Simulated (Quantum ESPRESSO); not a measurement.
# Li2CuO2 with and without spin polarisation

Does Li2CuO2 keep a moment from a parallel start?

Method: LDA with U = 7.5 eV on Cu d (ortho-atomic projectors); plane waves with GBRV 1.5 LDA potentials, no spin-orbit coupling, in Quantum ESPRESSO 7.5.

### Step 1. Set-up

Symmetry: C2/m, No. 12, monoclinic system. Conventional cell: a = 6.503 Å, b = 2.869 Å, c = 5.295 Å, α = 90.00°, β = 103.22°, γ = 90.00°. Nearest to Li lie 4 O at 1.98 to 2.02 Å. Nearest to Cu lie 4 O at 1.99 Å. O has 4 Li at 1.98 to 2.02 Å and 2 Cu at 1.99 Å nearest. Farther neighbours and most contacts between anions are not listed.

The cell comes from Materials Project 2023-11-01, a database of computed structures, and need not be the stable phase.

### Step 2. Run 1 (ferro +)

The signs are those of the starting moments on the seeded atoms, the atoms that are given a moment.

Input file pw.in:

```
&CONTROL
  calculation = 'scf'
  prefix = 'pwscf'
  outdir = './tmp'
  pseudo_dir = './pseudo'
  disk_io = 'nowf'
/
&SYSTEM
  ibrav = 0
  celldm(1) = 8
  nat = 5
  ntyp = 3
  ecutwfc = 40
  ecutrho = 280
  nbnd = 28
  occupations = 'smearing'
  smearing = 'fd'
  degauss = 0.00734986
  nspin = 2
  starting_magnetization(1) = 0
  starting_magnetization(2) = 0.0526
  starting_magnetization(3) = 0
/
&ELECTRONS
  conv_thr = 1d-08
  electron_maxstep = 150
  mixing_beta = 0.3
/
ATOMIC_SPECIES
Li      6.9400 li_lda_v1.4.uspp.F.UPF
Cu     63.5460 cu_lda_v1.2.uspp.F.UPF
O      15.9990 o_lda_v1.2.uspp.F.UPF
CELL_PARAMETERS alat
   0.7680614671717   -0.3388361616972    0.0000000000000
   0.7680614671717    0.3388361616972    0.0000000000000
  -0.2859559555518    0.0000000000000    1.2175632977477
ATOMIC_POSITIONS crystal
Li      0.1720080000    0.1720080000    0.6466160000
Li      0.8279920000    0.8279920000    0.3533840000
Cu      0.5000000000    0.5000000000    0.0000000000
O       0.1054550000    0.1054550000    0.2568300000
O       0.8945450000    0.8945450000    0.7431700000
K_POINTS automatic
8 8 4 0 0 0
HUBBARD {ortho-atomic}
U Cu-3d 7.5000
```

Started as:

```sh
$ OMP_NUM_THREADS=1 mpirun -n 4 pw.x -nk 4 -in pw.in > pw.out
```

The log of the run:

```text
Program PWSCF v.7.5 starts

     Message from routine setup:
     using ibrav=0 with symmetry is DISCOURAGED, use correct ibrav instead

     K-points division:     npool     =       4
     Subspace diagonalization in iterative solution of the eigenvalue problem:

     G-vector sticks info
     --------------------
     sticks:   dense  smooth     PW     G-vecs:    dense   smooth      PW
     Sum         739     419    141                25659    11103    2219

     Using Slab Decomposition

     bravais-lattice index     =            0
     lattice parameter (alat)  =       8.0000  a.u.
     unit-cell volume          =     324.4720 (a.u.)^3
     number of atoms/cell      =            5
     number of atomic types    =            3
     number of electrons       =        37.00
     number of Kohn-Sham states=           28
     kinetic-energy cutoff     =      40.0000  Ry
     charge density cutoff     =     280.0000  Ry
     scf convergence threshold =      1.0E-08
     mixing beta               =       0.3000
     number of iterations used =            8  plain     mixing
     Exchange-correlation= SLA  PZ   NOGX NOGC
                           (   1   1   0   0   0   0   0)
     Hubbard projectors: ortho-atomic
     Hubbard parameters of DFT+U (Dudarev formulation) in eV:
     U(Cu-3d) =  7.5000

     Internal variables: lda_plus_u =T, lda_plus_u_kind = 0

     Internal variables: orbital_resolved =F, hub_pot_fix =F, apply_U = F

     celldm(1)=   8.000000  celldm(2)=   0.000000  celldm(3)=   0.000000
     celldm(4)=   0.000000  celldm(5)=   0.000000  celldm(6)=   0.000000

     crystal axes: (cart. coord. in units of alat)
               a(1) = (   0.768061  -0.338836   0.000000 )
               a(2) = (   0.768061   0.338836   0.000000 )
               a(3) = (  -0.285956   0.000000   1.217563 )

     reciprocal axes: (cart. coord. in units 2 pi/alat)
               b(1) = (  0.650990 -1.475639  0.152891 )
               b(2) = (  0.650990  1.475639  0.152891 )
               b(3) = ( -0.000000  0.000000  0.821313 )

     PseudoPot. # 1 for Li read from file:
     li_lda_v1.4.uspp.F.UPF
     Pseudo is Ultrasoft, Zval =  3.0
     Generated by new atomic code, or converted to UPF format
     Using radial grid of  751 points,  5 beta functions with:
                l(1) =   0
                l(2) =   0
                l(3) =   0
                l(4) =   1
                l(5) =   1
     Q(r) pseudized with 10 coefficients,  rinner =    1.150   1.150   1.150

     PseudoPot. # 2 for Cu read from file:
     cu_lda_v1.2.uspp.F.UPF
     Pseudo is Ultrasoft + core correction, Zval = 19.0
     Generated by new atomic code, or converted to UPF format
     Using radial grid of  867 points,  6 beta functions with:
                l(1) =   0
                l(2) =   0
                l(3) =   1
                l(4) =   1
                l(5) =   2
                l(6) =   2
     Q(r) pseudized with  8 coefficients,  rinner =    1.150   1.150   1.150
                                                       1.150   1.150

     PseudoPot. # 3 for O  read from file:
     o_lda_v1.2.uspp.F.UPF
     Pseudo is Ultrasoft + core correction, Zval =  6.0
     Generated by new atomic code, or converted to UPF format
     Using radial grid of  737 points,  5 beta functions with:
                l(1) =   0
                l(2) =   0
                l(3) =   1
                l(4) =   1
                l(5) =   2
     Q(r) pseudized with  8 coefficients,  rinner =    0.900   0.900   0.900
                                                       0.900   0.900

     atomic species   valence    mass     pseudopotential
     Li                3.00     6.94000     Li( 1.00)
     Cu               19.00    63.54600     Cu( 1.00)
     O                 6.00    15.99900     O ( 1.00)

     Starting magnetic structure
     atomic species   magnetization
     Li              0.000
     Cu              0.053
     O               0.000

      4 Sym. Ops., with inversion, found

   Cartesian axes

     site n.     atom                  positions (alat units)
         1        Li     tau(   1) = (   0.0793217   0.0000000   0.7872959  )
         2        Li     tau(   2) = (   1.1708452  -0.0000000   0.4302674  )
         3        Cu     tau(   3) = (   0.7680615   0.0000000   0.0000000  )
         4        O      tau(   4) = (   0.0885498  -0.0000000   0.3127068  )
         5        O      tau(   5) = (   1.1616172  -0.0000000   0.9048565  )

     number of k points=    78  Fermi-Dirac smearing, width (Ry)=  0.0073
                       cart. coord. in units 2pi/alat
        k(    1) = (   0.0000000   0.0000000   0.0000000), wk =   0.0039062
        k(    2) = (   0.0000000   0.0000000   0.2053281), wk =   0.0078125
        k(    3) = (   0.0000000   0.0000000  -0.4106563), wk =   0.0039062
        k(    4) = (   0.0813737   0.1844549   0.0191114), wk =   0.0156250
        k(    5) = (   0.0813737   0.1844549   0.2244395), wk =   0.0156250
        [... 73 further k-points ...]

     Dense  grid:    25659 G-vectors     FFT dimensions: (  36,  36,  54)

     Smooth grid:    11103 G-vectors     FFT dimensions: (  27,  27,  45)

     Check: negative core charge=   -0.000003
     Generating pointlists ...
     new r_m :   0.1934 (alat units)  1.5471 (a.u.) for type    1
     new r_m :   0.1937 (alat units)  1.5494 (a.u.) for type    2
     new r_m :   0.1934 (alat units)  1.5471 (a.u.) for type    3

     Initial potential from superposition of free atoms

     starting charge      35.0985, renormalised to      37.0000

     STARTING HUBBARD OCCUPATIONS:

     =================== HUBBARD OCCUPATIONS ===================
     ------------------------ ATOM    3 ------------------------
     Tr[ns(  3)] (up, down, total) =   5.00000  3.00000  8.00000
     Atomic magnetic moment for atom   3 =   2.00000
     [... lines left out ...]
     Number of occupied Hubbard levels =    8.0000

     Atomic wfc used for Hubbard projectors are orthogonalized

     Starting wfcs are   31 randomized atomic wfcs

     Self-consistent Calculation

     iteration #  1     ecut=    40.00 Ry     beta= 0.30
     Davidson diagonalization with overlap
     ethr =  1.00E-02,  avg # of iterations =  4.2

     =================== HUBBARD OCCUPATIONS ===================
     ------------------------ ATOM    3 ------------------------
     Tr[ns(  3)] (up, down, total) =   4.43569  1.12077  5.55646
     Atomic magnetic moment for atom   3 =   3.31492
     [... lines left out ...]
     Number of occupied Hubbard levels =    5.5565

     total energy              =    -489.68922402 Ry
     estimated scf accuracy    <      18.28948453 Ry

     total magnetization       =     3.28 Bohr mag/cell
     absolute magnetization    =     3.48 Bohr mag/cell

     iteration #  2     ecut=    40.00 Ry     beta= 0.30
     Davidson diagonalization with overlap
     ethr =  1.00E-02,  avg # of iterations =  3.0

     total energy              =    -496.12568402 Ry
     estimated scf accuracy    <      10.29876566 Ry

     total magnetization       =     0.11 Bohr mag/cell
     absolute magnetization    =     0.13 Bohr mag/cell

     iteration #  3     ecut=    40.00 Ry     beta= 0.30
     Davidson diagonalization with overlap
     ethr =  1.00E-02,  avg # of iterations =  2.0

     total energy              =    -496.53360708 Ry
     estimated scf accuracy    <       2.29518824 Ry

     total magnetization       =     0.63 Bohr mag/cell
     absolute magnetization    =     0.69 Bohr mag/cell

     [... further iterations left out ...]

     iteration # 13     ecut=    40.00 Ry     beta= 0.30
     Davidson diagonalization with overlap
     ethr =  1.03E-08,  avg # of iterations =  1.6

     total energy              =    -496.80963349 Ry
     estimated scf accuracy    <       0.00000039 Ry

     total magnetization       =     1.00 Bohr mag/cell
     absolute magnetization    =     1.09 Bohr mag/cell

     iteration # 14     ecut=    40.00 Ry     beta= 0.30
     Davidson diagonalization with overlap
     ethr =  1.05E-09,  avg # of iterations =  2.0

     total energy              =    -496.80963375 Ry
     estimated scf accuracy    <       0.00000003 Ry

     total magnetization       =     1.00 Bohr mag/cell
     absolute magnetization    =     1.09 Bohr mag/cell

     iteration # 15     ecut=    40.00 Ry     beta= 0.30
     Davidson diagonalization with overlap
     ethr =  9.27E-11,  avg # of iterations =  2.0

     total energy              =    -496.80963375 Ry
     estimated scf accuracy    <       0.00000001 Ry

     total magnetization       =     1.00 Bohr mag/cell
     absolute magnetization    =     1.09 Bohr mag/cell

     iteration # 16     ecut=    40.00 Ry     beta= 0.30
     Davidson diagonalization with overlap
     ethr =  3.98E-11,  avg # of iterations =  1.6

     Magnetic moment per site  (integrated on atomic sphere of radius R)
     atom   1 (R=0.193)  charge=  2.1743  magn=  0.0032
     atom   2 (R=0.193)  charge=  2.1743  magn=  0.0032
     atom   3 (R=0.194)  charge= 16.5283  magn=  0.6565
     atom   4 (R=0.193)  charge=  5.3991  magn=  0.1590
     atom   5 (R=0.193)  charge=  5.3991  magn=  0.1590

     End of self-consistent calculation

     =================== HUBBARD OCCUPATIONS ===================
     ------------------------ ATOM    3 ------------------------
     Tr[ns(  3)] (up, down, total) =   4.93004  4.29197  9.22201
     Atomic magnetic moment for atom   3 =   0.63807
     [... lines left out ...]
     Number of occupied Hubbard levels =    9.2220

     Number of k-points >= 100: set verbosity='high' to print the bands.

     the Fermi energy is     6.6829 ev

!    total energy              =    -496.80963375 Ry
     estimated scf accuracy    <          1.2E-09 Ry
     smearing contrib. (-TS)   =      -0.00001325 Ry
     internal energy E=F+TS    =    -496.80962050 Ry

     The total energy is F=E-TS. E is the sum of the following terms:
     one-electron contribution =    -428.78390186 Ry
     hartree contribution      =     227.05906475 Ry
     xc contribution           =     -59.17985705 Ry
     ewald contribution        =    -236.00914791 Ry
     Hubbard energy            =       0.10422158 Ry

     total magnetization       =     1.00 Bohr mag/cell
     absolute magnetization    =     1.09 Bohr mag/cell

     convergence has been achieved in  16 iterations

=------------------------------------------------------------------------------=
   JOB DONE.
=------------------------------------------------------------------------------=
```

Wall time 27 s (4 MPI ranks of Intel Xeon 6975P-C (Granite Rapids), shared host); peak memory 0.48 GiB; 1.8 min of CPU time.

Spin moment in the atom's sphere by atom:

```csv
atom,spin moment in the atom's sphere (μB)
Li1,0.003
Li2,0.003
Cu3,0.656
O4,0.159
O5,0.159
```

Numbers from this step:

| Property | Result |
| --- | --- |
| smearing term TS | 1.80e-4 eV |
| magnetization | 1 μB |
| absolute magnetization | 1.089 μB |
| final state | ferromagnetic |

[end of part 1 of 2]

[Logs and program files are shortened in this print: banners, set-up blocks, solver, clock and traceback lines can be left out without a mark of their own.]

[Logs are printed without paths, hosts, clocks, repeated set-up lines and the standing remarks that a program may print on its own settings, such as how far it seeks lower states.]

[Hosts, paths, dates, database ids (printed as entryN), source tags and the programs' standing remarks are cut or masked in the printed files.]

[Where a cell is said to come from a database of computed structures, the database is the Materials Project.]
